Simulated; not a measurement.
# Collinear magnetic orders of Fe3Co

Aim: find out whether Fe3Co carries moments, and which collinear order costs least.

Program: an electronic-structure code. Level of theory: PBEsol; plane-wave spin-polarised DFT, collinear, default PAW files, self-consistent single point. Results are calculated unless marked as measured.

### 1. Starting point

Symmetry: P4/mmm, No. 123, tetragonal system. Conventional cell: a = 4.024 Å, b = 4.024 Å, c = 2.828 Å, α = 90.00°, β = 90.00°, γ = 90.00°. Fe has 8 Fe at 2.46 Å nearest. Nearest to Fe lie 4 Fe at 2.46 Å and 4 Co at 2.46 Å. Nearest to Co lie 8 Fe at 2.46 Å. Farther neighbours are not listed.

Structure file:

```cif
data_structure
_symmetry_space_group_name_H-M 'P 1'
_symmetry_Int_Tables_number 1
_cell_length_a 4.0236
_cell_length_b 4.0236
_cell_length_c 2.8277
_cell_angle_alpha 90.000
_cell_angle_beta 90.000
_cell_angle_gamma 90.000
_cell_volume 45.78
loop_
_atom_site_label
_atom_site_type_symbol
_atom_site_fract_x
_atom_site_fract_y
_atom_site_fract_z
_atom_site_occupancy
Fe1 Fe 0.50000 0.50000 0.00000 1
Fe2 Fe 0.50000 0.00000 0.50000 1
Fe3 Fe 0.00000 0.50000 0.50000 1
Co4 Co 0.00000 0.00000 0.00000 1
```

### 2. Order 1, typed as ferro ++++

A self-consistent run from these starting moments shows which magnetic state they lead to.

All moments start parallel, the simplest order.

input.yaml reads:

```yaml
crystal:
  lattice:
    - [4.023579445, 0.0, 0.0]
    - [0.0, 4.023579445, 0.0]
    - [0.0, 0.0, 2.82770517]
  atoms:
    - { symbol: Fe, position: [0.5, 0.5, 0.0], spin: 2.8 }
    - { symbol: Fe, position: [0.5, 0.0, 0.5], spin: 2.8 }
    - { symbol: Fe, position: [0.0, 0.5, 0.5], spin: 2.8 }
    - { symbol: Co, position: [0.0, 0.0, 0.0], spin: 2.0 }
magnetization:
  spin_polarized: true
kpoints:
  mp_grid: { grid: [12, 12, 16] }
hamiltonian:
  xc: pbesol
scf:
  occupations: { method: fermi_dirac, width: 0.1 }
  lower_state_search: "off"
checkpoint:
  write: ground.run
  compress: false
  write_wavefunctions: false
  write_every: 100000
output:
  write_density: true
  write_potential: true
  elf: true
  volumetric_format: npy
```

On the command line:

```console
$ dft run input.yaml --threads 2 --pin off --max-ram 5120MiB --backend cpu --events-out ev --progress --plain --runs-dir out
```

Numbers of over 12 decimals in the logs are rounded to 6 here.

The log of the run:

```text
Engine: dft, aarch64-unknown-linux-gnu
Pseudopotentials: kind: paw
Pseudopotential: Fe, paw, valence charge 16, recommended cutoff 420 eV (normal), Fe.paw
Pseudopotential: Co, paw, valence charge 17, recommended cutoff 420 eV (normal), Co.paw
Functional definition: PBEsol
  exchange = pbesol_x
  correlation = pbesol_c
Crystal: 4 atoms, lattice volume = 45.778 Å³
Basis set: ecut = 420 eV, 913 PW (Γ)
Bands: 46, of which v1, the nominal top of the filled ones, is band 33 counted from 1 (32 counted from 0)
Symmetry: 16 space group operations
Space group: P4/mmm (ITA 123), of the structure as read, at distance tolerance 3.6e-5 Å
Magnetic group: BNS 123.339 (UNI 999), of the structure as read, at distance tolerance 3.6e-5 Å
k-points: 252 of 2304
Non-local potential: Fe, projectors of the file, l = 0: 3, l = 1: 2, l = 2: 3, l = 3: 1
Non-local potential: Co, projectors of the file, l = 0: 3, l = 1: 2, l = 2: 3, l = 3: 1
PAW form: soft (Blöchl's): semilocal exchange-correlation on the pseudo side does not see the compensation charge
PAW frozen core: Fe, regenerated for the run's functional, and the local potential with it (the file was generated under x = pbe(κ = 0.804, μ = 0.219515), c = pbe(β = 0.066725))
PAW frozen core: Co, regenerated for the run's functional, and the local potential with it (the file was generated under x = pbe(κ = 0.804, μ = 0.219515), c = pbe(β = 0.066725))
PAW one-centre angular grid: Fe, 590 points (default); XC on 64 Gauss nodes
PAW one-centre angular grid: Co, 590 points (default); XC on 64 Gauss nodes
Initial density: superposition of atomic densities (chi_scale 0.1, normalization cell)
Starting moments: Σ|m| = 10.4 μB on 4 of 4 sites
Initial wavefunctions: pseudopotential atomic-orbital guess
Functional: x = pbesol(κ = 0.804, μ = 0.123457), c = pbesol(β = 0.046)
SCF iter   1: F=—  HF=-18439.316699 eV  |F-HF|=—  |Δ(HF+E_count)|=         —  Δρ=5.57e-2 (↑4.27e-2 ↓5.57e-2)  dr2=2.09e0  dr2_m=3.09e-1  M=9.235 μB ∫|m|=9.316 μB  β_m=0.30  ethr=3.10e-3  ⟨swp⟩=5.1  Hψ=73523  notcnv=0  defer=369
preconditioner: auto → Kerker (q_TF=auto, 2.892 Å⁻¹)  [metal: Δε(μ)=0.002 eV  Ē_g=8.701 eV  σ=0.100 eV  W_gap=0.01  n_scr=18 (ndim 8)  ℏωp=31.5 eV  f_vac=0.000  D(μ)=2.64/eV (n_scr^D=30)]
spin=Collinear: Kerker preconditioning applied to the charge; magnetization (m = ρ↑ − ρ↓) channel mixes plain (no charge-response kernel on spin).
SCF iter   2: F=—  HF=-18439.394044 eV  |F-HF|=—  |Δ(HF+E_count)|=   7.73e-2  Δρ=4.34e-2 (↑2.47e-2 ↓4.34e-2)  dr2=1.08e0  dr2_m=1.91e-1  M=9.248 μB ∫|m|=9.397 μB  β_m=0.30  ethr=3.10e-3  ⟨swp⟩=2.0  Hψ=31720  notcnv=0  defer=1209
SCF iter   3: F=—  HF=-18439.541403 eV  |F-HF|=—  |Δ(HF+E_count)|=   1.47e-1  Δρ=5.26e-2 (↑1.81e-2 ↓5.26e-2)  dr2=1.87e0  dr2_m=1.97e-1  M=9.199 μB ∫|m|=9.398 μB  β_m=0.30  ethr=1.66e-3  ⟨swp⟩=2.3  Hψ=30018  notcnv=0  defer=1211
SCF iter   4: F=—  HF=-18439.508228 eV  |F-HF|=—  |Δ(HF+E_count)|=   3.32e-2  Δρ=1.74e-2 (↑8.83e-3 ↓1.74e-2)  dr2=5.16e-2  dr2_m=6.54e-2  M=9.223 μB ∫|m|=9.478 μB  β_m=0.30  ethr=1.66e-3  ⟨swp⟩=2.0  Hψ=28542  notcnv=0  defer=1229
SCF iter   5: F=—  HF=-18439.545885 eV  |F-HF|=—  |Δ(HF+E_count)|=   3.77e-2  Δρ=1.12e-2 (↑9.41e-3 ↓1.12e-2)  dr2=2.49e-2  dr2_m=3.48e-2  M=9.198 μB ∫|m|=9.494 μB  β_m=0.30  ethr=7.94e-5  ⟨swp⟩=2.2  Hψ=31860  notcnv=0  defer=1229
SCF iter   6: F=—  HF=-18439.581108 eV  |F-HF|=—  |Δ(HF+E_count)|=   3.52e-2  Δρ=1.05e-2 (↑1.05e-2 ↓7.64e-3)  dr2=2.92e-2  dr2_m=2.71e-2  M=9.197 μB ∫|m|=9.525 μB  β_m=1.00  ethr=3.83e-5  ⟨swp⟩=2.0  Hψ=35826  notcnv=0  defer=1229
SCF iter   7: F=—  HF=-18439.598075 eV  |F-HF|=—  |Δ(HF+E_count)|=   1.70e-2  Δρ=4.18e-3 (↑4.18e-3 ↓1.97e-3)  dr2=2.70e-3  dr2_m=3.50e-3  M=9.169 μB ∫|m|=9.585 μB  β_m=0.30  ethr=3.83e-5  ⟨swp⟩=2.0  Hψ=28371  notcnv=0  defer=1229
SCF iter   8: F=—  HF=-18439.605238 eV  |F-HF|=—  |Δ(HF+E_count)|=   7.16e-3  Δρ=2.96e-3 (↑2.96e-3 ↓2.04e-3)  dr2=6.84e-4  dr2_m=2.52e-3  M=9.170 μB ∫|m|=9.594 μB  β_m=0.30  ethr=4.15e-6  ⟨swp⟩=1.1  Hψ=24451  notcnv=0  defer=1229
SCF iter   9: F=—  HF=-18439.608441 eV  |F-HF|=—  |Δ(HF+E_count)|=   3.20e-3  Δρ=2.55e-3 (↑1.87e-3 ↓2.55e-3)  dr2=8.43e-4  dr2_m=1.84e-3  M=9.173 μB ∫|m|=9.604 μB  β_m=0.30  ethr=1.05e-6  ⟨swp⟩=2.2  Hψ=36624  notcnv=0  defer=1229
SCF iter  10: F=—  HF=-18439.610804 eV  |F-HF|=—  |Δ(HF+E_count)|=   2.36e-3  Δρ=2.03e-3 (↑1.51e-3 ↓2.03e-3)  dr2=2.39e-4  dr2_m=1.27e-3  M=9.173 μB ∫|m|=9.610 μB  β_m=0.30  ethr=1.05e-6  ⟨swp⟩=2.3  Hψ=35005  notcnv=0  defer=1229
[...]
spin-set hold released at iteration 13 (site moments contracting): the magnetisation degrees of freedom join the quasi-Newton model from the next iteration; the mixer history was flushed
[...]
SCF iter  15: F=—  HF=-18439.613380 eV  |F-HF|=—  |Δ(HF+E_count)|=   2.83e-4  Δρ=9.94e-4 (↑9.94e-4 ↓8.16e-4)  dr2=1.26e-3  dr2_m=4.17e-5  M=9.175 μB ∫|m|=9.629 μB  β_m=0.65  ethr=7.69e-9  ⟨swp⟩=2.9  Hψ=44342  notcnv=0  defer=1229
SCF iter  16: F=—  HF=-18439.613373 eV  |F-HF|=—  |Δ(HF+E_count)|=   6.98e-6  Δρ=7.20e-4 (↑1.83e-4 ↓7.20e-4)  dr2=3.74e-4  dr2_m=3.22e-5  M=9.178 μB ∫|m|=9.637 μB  β_m=0.58  ethr=7.69e-9  ⟨swp⟩=2.9  Hψ=42801  notcnv=0  defer=1229
SCF iter  17: F=—  HF=-18439.613362 eV  |F-HF|=—  |Δ(HF+E_count)|=   1.07e-5  Δρ=4.41e-4 (↑1.38e-4 ↓4.41e-4)  dr2=1.24e-4  dr2_m=1.29e-5  M=9.179 μB ∫|m|=9.637 μB  β_m=0.55  ethr=7.69e-9  ⟨swp⟩=2.0  Hψ=39422  notcnv=0  defer=1229
SCF iter  18: F=—  HF=-18439.613358 eV  |F-HF|=—  |Δ(HF+E_count)|=   4.20e-6  Δρ=5.33e-5 (↑3.68e-5 ↓5.33e-5)  dr2=2.09e-6  dr2_m=4.45e-7  M=9.178 μB ∫|m|=9.637 μB  β_m=0.67  ethr=7.69e-9  ⟨swp⟩=2.0  Hψ=37225  notcnv=0  defer=1229
SCF iter  19: F=—  HF=-18439.613358 eV  |F-HF|=—  |Δ(HF+E_count)|=   1.14e-7  Δρ=3.01e-5 (↑2.96e-5 ↓3.01e-5)  dr2=6.79e-7  dr2_m=1.75e-7  M=9.178 μB ∫|m|=9.637 μB  β_m=0.65  ethr=3.22e-9  ⟨swp⟩=2.2  Hψ=30741  notcnv=0  defer=1229
SCF iter  20: F=—  HF=-18439.613358 eV  |F-HF|=—  |Δ(HF+E_count)|=   4.84e-8  Δρ=3.35e-5 (↑1.14e-5 ↓3.35e-5)  dr2=5.70e-7  dr2_m=1.04e-7  M=9.178 μB ∫|m|=9.637 μB  β_m=0.82  ethr=1.04e-9  ⟨swp⟩=2.5  Hψ=29789  notcnv=0  defer=1229
SCF iter  21: F=—  HF=-18439.613358 eV  |F-HF|=—  |Δ(HF+E_count)|=   1.86e-8  Δρ=1.29e-5 (↑3.86e-6 ↓1.29e-5)  dr2=1.30e-7  dr2_m=1.04e-8  M=9.178 μB ∫|m|=9.637 μB  β_m=0.91  ethr=8.77e-10  ⟨swp⟩=1.0  Hψ=21946  notcnv=0  defer=1229
iter 22 met the thresholds in force, and the SCF goes on: an eigenvalue changes by 0.94 meV, over its tolerance of 0.50 meV (output.eigenvalues, Limitations)
SCF iter  22: F=-18439.613358 eV  HF=-18439.613358 eV  |F-HF|=2.31e-8  |Δ(HF+E_count)|=   4.77e-9  Δρ=5.45e-6 (↑2.35e-6 ↓5.45e-6)  dr2=2.35e-8  dr2_m=1.13e-9  M=9.178 μB ∫|m|=9.637 μB  β_m=0.80  ethr=1.54e-10  ⟨swp⟩=7.0  Hψ=63187  notcnv=0
SCF iter  23: F=-18439.613358 eV  HF=-18439.613358 eV  |F-HF|=2.85e-9  |Δ(HF+E_count)|=   1.18e-9  Δρ=1.96e-6 (↑8.80e-7 ↓1.96e-6)  dr2=3.10e-9  dr2_m=2.07e-10  M=9.178 μB ∫|m|=9.637 μB  ethr=3.61e-11  ⟨swp⟩=1.0  Hψ=47162  notcnv=0
SCF 1 converged in 23 iterations: F = -18439.613358 eV  dr2 = 3.10e-9
  greatest PAW one-centre occupation: 1.002 electrons in one spin orbital (limit 2), on the Fe atom at site 1 (counted from 0), in its partial waves of l = 1
SCF converged after 23 iterations
an eigenvalue changed by more than its tolerance at an iteration that met the thresholds in force, so the SCF went on 1 time: the last check found none over its tolerance
Magnetization: 9.1783 μB (37.0891 up, 27.9109 down)
Absolute magnetization: 9.6376 μB (∫|ρ↑−ρ↓|, with the PAW one-centre terms)
Spin contamination: 0.1525 ħ² per cell (⟨S²⟩ above its minimum at these occupations)
Per-site moments (μB) at R_I (Å): [(2.349760, 1.014304), (2.597851, 1.014304), (2.597851, 1.014304), (1.799247, 1.014304)]
Free energy (F): -18439.613358 eV
Harris-Foulkes:  -18439.613358 eV  (|F-HF|=2.85e-9)
Internal energy: -18439.531181 eV  (E = F + TS)
E sigma→0 (E₀):  -18439.572269 eV
Entropy (-TS):   -0.082177 eV (-20.544 meV/atom)
Fermi energy:    18.178757 eV
--- Per-component energies (eV) ---
  E_band       = -908.023257
  E_kinetic    = 1502.013375
  E_local      = -9136.056162  (includes V_loc(G=0)·N_el)
  E_nonlocal   = 1117.917483
  E_hartree    = 3822.963555
  E_xc         = -507.973041
  E_vxc        = -657.282908  (∫ρ·V_xc dr)
  E_paw        = -5488.575512  (= ΣΔE_a)
  E_vpaw       = -1380.543650  (= ΣTr[D̂ρ^β])
  E_aug_tail   = 0.002332  (compensation charges beyond the density's cutoff)
  E_ewald      = -9750.549235
  E_core_change = 0.726024  (= ΣΔE_core)
  E_smearing   = -0.082177  (= −TS)
  E_closure    = 0.000000  (closes the sum)
  Σ components = -18439.613358   (vs F -18439.613358, Δ=0.00e0)
--- Band table (eV; the first three rows and the last of 504) ---
  k-point 0 ↑: bands = [... 29 lower, 16.9516, 16.9873, 17.1023, 17.7430, 17.7430, 17.8953, 18.2465, 18.2465, ... 9 higher]
  k-point 1 ↑: bands = [... 29 lower, 16.9531, 17.0003, 17.0896, 17.4030, 17.4030, 17.8672, 17.8672, 17.8718, ... 9 higher]
  k-point 2 ↑: bands = [... 29 lower, 16.8054, 16.8423, 16.9571, 17.0383, 17.0584, 17.6479, 17.6479, 17.8024, ... 9 higher]
  k-point 251 ↓: bands = [... 29 lower, 18.9174, 19.4414, 19.4414, 19.8235, 19.9955, 19.9955, 20.0518, 20.2640, ... 9 higher]
```

Elapsed: 72 s, on 2 threads of Arm Neoverse V1, shared host; peak memory 0.87 GiB; 2.3 min of CPU time.

Reading the cycles: dr2 is the Hartree energy of the density residual (eV), the measure of convergence; HF is the Harris–Foulkes estimate of the energy, which meets the free energy F at convergence.

Site moment by atom:

```
atom  site moment (μB)
 Fe1              2.35
 Fe2              2.60
 Fe3              2.60
 Co4              1.80
```

The run ends ferromagnetic, with moments up to 2.60 μB.

Spin density in the ac plane at fractional y = 0.000, with atoms of Fe and Co within 0.2 Å of it.

Ten even steps from '_' (0.0 e/Å³) to '@' (6.3 e/Å³), each cell a mean:
```
++::______________________--
..__________________________
____________..::..__________
__________..++##--..________
__________..**%%==..________
____________::--..__________
____________________________
--..______________________::
@@==____________________..++
```
Columns run along a (4.0 Å), rows up along c (2.8 Å). Atoms in or near the plane, at fractional coordinates: Fe at (0.50, 0.50), Co at (0.00, 0.00).

Valence density in the ac plane at fractional y = 0.000, with atoms of Fe and Co within 0.2 Å of it. It is the smooth field of the valence electrons, not physical close to the nuclei.

Ten steps, logarithmic in the rise over the least value, from '_' (0 e/Å³) to '@' (45 e/Å³), each cell a mean:
```
%%##--..______________..++##
++==::______..::..______--==
....____..::++++==::______..
________::++%%%%##==..______
________::++%%@@##==..______
________..==**##++--________
----..____..::--::..____::--
##**--..______________..==**
@@%%==..______________::**%%
```
Columns run along a (4.0 Å), rows up along c (2.8 Å). Atoms in or near the plane, at fractional coordinates: Fe at (0.50, 0.50), Co at (0.00, 0.00).

ELF in the ac plane at fractional y = 0.000, with atoms of Fe and Co within 0.2 Å of it. It is the smooth field of the valence electrons, not physical close to the nuclei.

Values, 9 rows by 14 columns, each cell a mean:
```
0.90 0.74 0.32 0.19 0.28 0.29 0.22 0.20 0.24 0.30 0.24 0.20 0.47 0.81
0.46 0.36 0.22 0.22 0.24 0.19 0.19 0.20 0.18 0.20 0.25 0.21 0.26 0.39
0.15 0.16 0.21 0.25 0.19 0.28 0.44 0.48 0.38 0.24 0.21 0.25 0.18 0.15
0.24 0.27 0.31 0.22 0.23 0.46 0.74 0.81 0.65 0.40 0.18 0.26 0.31 0.26
0.29 0.32 0.32 0.22 0.24 0.49 0.78 0.85 0.69 0.42 0.18 0.25 0.34 0.31
0.15 0.18 0.26 0.24 0.20 0.37 0.60 0.65 0.52 0.31 0.19 0.26 0.23 0.17
0.28 0.24 0.20 0.23 0.21 0.19 0.25 0.27 0.23 0.19 0.23 0.22 0.20 0.25
0.77 0.60 0.28 0.20 0.27 0.24 0.18 0.17 0.20 0.26 0.25 0.20 0.39 0.67
0.97 0.86 0.37 0.19 0.28 0.34 0.30 0.28 0.32 0.34 0.22 0.21 0.56 0.91
```
Columns run along a (4.0 Å), rows up along c (2.8 Å). Atoms in or near the plane, at fractional coordinates: Fe at (0.50, 0.50), Co at (0.00, 0.00).

### 3. Order 2, typed as antiferro q=(0,0,1/2) +−+−+−+−

Wavevectors q are in fractions of the reciprocal vectors of the first cell as typed.

Opposed moments come next; the k mesh has the same density, so that energies compare.

The cell is doubled to 8 atoms to hold this order.

input.yaml, the sections that differ from step 2:

```yaml
crystal:
  lattice:
    - [4.023579445, 0.0, 0.0]
    - [0.0, 4.023579445, 0.0]
    - [0.0, 0.0, 5.65541034]
  atoms:
    - { symbol: Fe, position: [0.5, 0.5, 0.0], spin: 2.8 }
    - { symbol: Fe, position: [0.5, 0.5, 0.5], spin: -2.8 }
    - { symbol: Fe, position: [0.5, 0.0, 0.25], spin: 2.8 }
    - { symbol: Fe, position: [0.5, 0.0, 0.75], spin: -2.8 }
    - { symbol: Fe, position: [0.0, 0.5, 0.25], spin: 2.8 }
    - { symbol: Fe, position: [0.0, 0.5, 0.75], spin: -2.8 }
    - { symbol: Co, position: [0.0, 0.0, 0.0], spin: 2.0 }
    - { symbol: Co, position: [0.0, 0.0, 0.5], spin: -2.0 }
kpoints:
  mp_grid: { grid: [12, 12, 8] }
# magnetization, hamiltonian, scf, checkpoint: as in step 2
# output: removed
```

The log of the run:

```text
[...]
Crystal: 8 atoms, lattice volume = 91.557 Å³
Basis set: ecut = 420 eV, 1811 PW (Γ)
Bands: 91, of which v1, the nominal top of the filled ones, is band 65 counted from 1 (64 counted from 0)
Symmetry: 8 space group operations
[...]
k-points: 140 of 1152 (time reversal used)
[...]
Starting moments: Σ|m| = 20.8 μB on 8 of 8 sites
Starting magnetic order: antiferromagnet; a translation exchanges its spin sublattices: spin-degenerate at every k-point
[...]
SCF iter   1: F=—  HF=-36877.314914 eV  |F-HF|=—  |Δ(HF+E_count)|=         —  Δρ=6.37e-2 (↑6.37e-2 ↓6.37e-2)  dr2=5.67e0  dr2_m=1.57e0  M=0.000 μB ∫|m|=17.208 μB  β_m=0.30  ethr=3.10e-3  ⟨swp⟩=4.6  Hψ=39647  notcnv=0  defer=507
[...]
SCF iter  32: F=-36877.532840 eV  HF=-36877.532840 eV  |F-HF|=1.48e-9  |Δ(HF+E_count)|=   2.24e-8  Δρ=8.06e-7 (↑8.06e-7 ↓8.06e-7)  dr2=1.84e-9  dr2_m=1.25e-10  M=0.000 μB ∫|m|=16.286 μB  ethr=3.97e-11  ⟨swp⟩=1.0  Hψ=25755  notcnv=0
SCF 1 converged in 32 iterations: F = -36877.532840 eV  dr2 = 1.84e-9
[...]
SCF converged after 32 iterations
[...]
Magnetization: 0.0000 μB (65.0000 up, 65.0000 down)
Absolute magnetization: 16.2878 μB (∫|ρ↑−ρ↓|, with the PAW one-centre terms)
[...]
Per-site moments (μB) at R_I (Å): [(1.884075, 1.014304), (-1.884075, 1.014304), (2.492074, 1.014304), (-2.492074, 1.014304), (2.492074, 1.014304), (-2.492074, 1.014304), (0.989592, 1.014304), (-0.989592, 1.014304)]
Free energy (F): -36877.532840 eV
[...]
Internal energy: -36877.153084 eV  (E = F + TS)
E sigma→0 (E₀):  -36877.342962 eV
Entropy (-TS):   -0.379757 eV (-47.470 meV/atom)
Fermi energy:    18.255769 eV
[...]
```

It took 3.5 min on 2 threads; peak memory 1.4 GiB; 6.8 min of CPU time.

Site moment by atom:

| atom | site moment (μB) |
| --- | --- |
| Fe1 | 1.88 |
| Fe2 | -1.88 |
| Fe3 | 2.49 |
| Fe4 | -2.49 |
| Fe5 | 2.49 |
| Fe6 | -2.49 |
| Co7 | 0.99 |
| Co8 | -0.99 |

The run ends antiferromagnetic, with moments up to 2.49 μB, 212 meV an atom above the first run in free energy.

### 4. Order 3, typed as antiferro q=(0,0,1/2) +−+−−+−+

This order needs a doubled cell of 8 atoms.

input.yaml, the sections that differ from step 3:

```yaml
crystal:
  lattice:
    - [4.023579445, 0.0, 0.0]
    - [0.0, 4.023579445, 0.0]
    - [0.0, 0.0, 5.65541034]
  atoms:
    - { symbol: Fe, position: [0.5, 0.5, 0.0], spin: 2.8 }
    - { symbol: Fe, position: [0.5, 0.5, 0.5], spin: -2.8 }
    - { symbol: Fe, position: [0.5, 0.0, 0.25], spin: 2.8 }
    - { symbol: Fe, position: [0.5, 0.0, 0.75], spin: -2.8 }
    - { symbol: Fe, position: [0.0, 0.5, 0.25], spin: -2.8 }
    - { symbol: Fe, position: [0.0, 0.5, 0.75], spin: 2.8 }
    - { symbol: Co, position: [0.0, 0.0, 0.0], spin: -2.0 }
    - { symbol: Co, position: [0.0, 0.0, 0.5], spin: 2.0 }
# magnetization, kpoints, hamiltonian, scf, checkpoint: as in step 3
```

The log of the run:

```text
Engine: dft, aarch64-unknown-linux-gnu
Pseudopotentials: kind: paw
Pseudopotential: Fe, paw, valence charge 16, recommended cutoff 420 eV (normal), Fe.paw
Pseudopotential: Co, paw, valence charge 17, recommended cutoff 420 eV (normal), Co.paw
Functional definition: PBEsol
  exchange = pbesol_x
  correlation = pbesol_c
Crystal: 8 atoms, lattice volume = 91.557 Å³
Basis set: ecut = 420 eV, 1811 PW (Γ)
Bands: 91, of which v1, the nominal top of the filled ones, is band 65 counted from 1 (64 counted from 0)
Symmetry: 8 space group operations
[...]
SCF iter  53: F=—  HF=-36877.611971 eV  |F-HF|=—  |Δ(HF+E_count)|=   1.69e-2  Δρ=1.74e-2 (↑1.74e-2 ↓1.74e-2)  dr2=7.99e-1  dr2_m=7.17e-2  M=0.000 μB ∫|m|=14.644 μB  β_m=0.29  ethr=2.44e-7  ⟨swp⟩=2.2  Hψ=23144  notcnv=0  defer=1246
SCF iter  54: F=—  HF=-36877.553380 eV  |F-HF|=—  |Δ(HF+E_count)|=   5.86e-2  Δρ=1.02e-2 (↑1.02e-2 ↓1.02e-2)  dr2=2.74e-1  dr2_m=2.21e-2  M=0.000 μB ∫|m|=13.863 μB  β_m=0.10  ethr=2.44e-7  ⟨swp⟩=3.5  Hψ=28252  notcnv=0  defer=1246
Error: SIGTERM received: cancelled by the caller after 54 completed SCF iterations
```

Wall time 6.2 min (2 threads); peak memory 1.3 GiB.

Residual by cycle:

cycle, log10 residual and a bar from the least value:
```
        1        0.8 ##############################
        6       -0.8 ##################
       11       -3.2 
       15       -1.7 ###########
       20       -1.8 ##########
       25       -2.0 #########
       30       -0.5 ####################
       35       -0.8 ##################
       40       -0.7 ###################
       44       -0.4 #####################
       49       -1.4 ##############
       54       -0.6 ####################
```

The run was cut off at its time limit.

After 54 cycles the residual stands at 0.27.

The program's message: “Error: SIGTERM received: cancelled by the caller after 54 completed SCF iterations”

(Continued in part 2 of 2.)

[Logs and program files are shortened in this print: banners, set-up blocks, solver, clock and traceback lines can be left out without a mark of their own.]

[Logs are printed without paths, hosts, clocks, repeated set-up lines and the standing remarks that a program may print on its own settings, such as how far it seeks lower states.]

[Hosts, paths, dates, database ids (printed as entryN), source tags and the programs' standing remarks are cut or masked in the printed files.]

[Where a cell is said to come from a database of computed structures, the database is the Materials Project.]
